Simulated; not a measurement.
## BaP3 (C2/m) as a reference phase

The structure is monoclinic, space group C2/m (No. 12). Conventional cell: a = 11.507 Å, b = 7.611 Å, c = 4.716 Å, α = 90.00°, β = 112.76°, γ = 90.00°. Nearest to Ba lie 10 P at 3.16 to 3.55 Å. Nearest to P lie 5 P at 2.19 to 3.43 Å and 2 Ba at 3.35 to 3.50 Å. Nearest to P lie 4 P at 2.19 to 3.57 Å and 4 Ba at 3.16 to 3.55 Å. Farther neighbours are not listed.

```
Ba P
1.0
     5.75325   -3.80538   -0.02560
     5.75325    3.80538   -0.02560
    -1.80474    0.00000    4.35673
Ba P
2 6
Direct
  0.82807 0.82807 0.68511
  0.17193 0.17193 0.31489
  0.59460 0.59460 0.98779
  0.40540 0.40540 0.01221
  0.17967 0.64915 0.28817
  0.35085 0.82033 0.71183
  0.82033 0.35085 0.71183
  0.64915 0.17967 0.28817
```

```
method                                                  : plane-wave PAW DFT, PBEsol; relaxation of a reference phase for chemical potentials; PAW set soft_1
program                                                 : unnamed code
settings                                                : cutoff 420 eV, 4×4×6 k-mesh, smearing width 0.01 eV, PAW set soft 1
cost                                                    : 1 run, 39 s in all on 4 threads of Arm Neoverse N1, shared host (the runs of this entry)
formation energy from Ba (bcc) and P (black phosphorus) : -0.721 eV/atom
volume per atom, start and end                          : 25.23 and 23.80 Å³
cell vectors at the end, lengths                        : 6.898, 6.898, 4.716 Å
```

The cell shrank by 5.7 % in volume. First to last step the energy falls by 0.105 eV, across changes of basis; the largest move, 0.06 Å, is that of P4 and 1 other atom alike.

[Logs are printed without paths, hosts, clocks, repeated set-up lines and the standing remarks that a program may print on its own settings, such as how far it seeks lower states.]

[Hosts, paths, dates, database ids (printed as entryN), source tags and the programs' standing remarks are cut or masked in the printed files.]
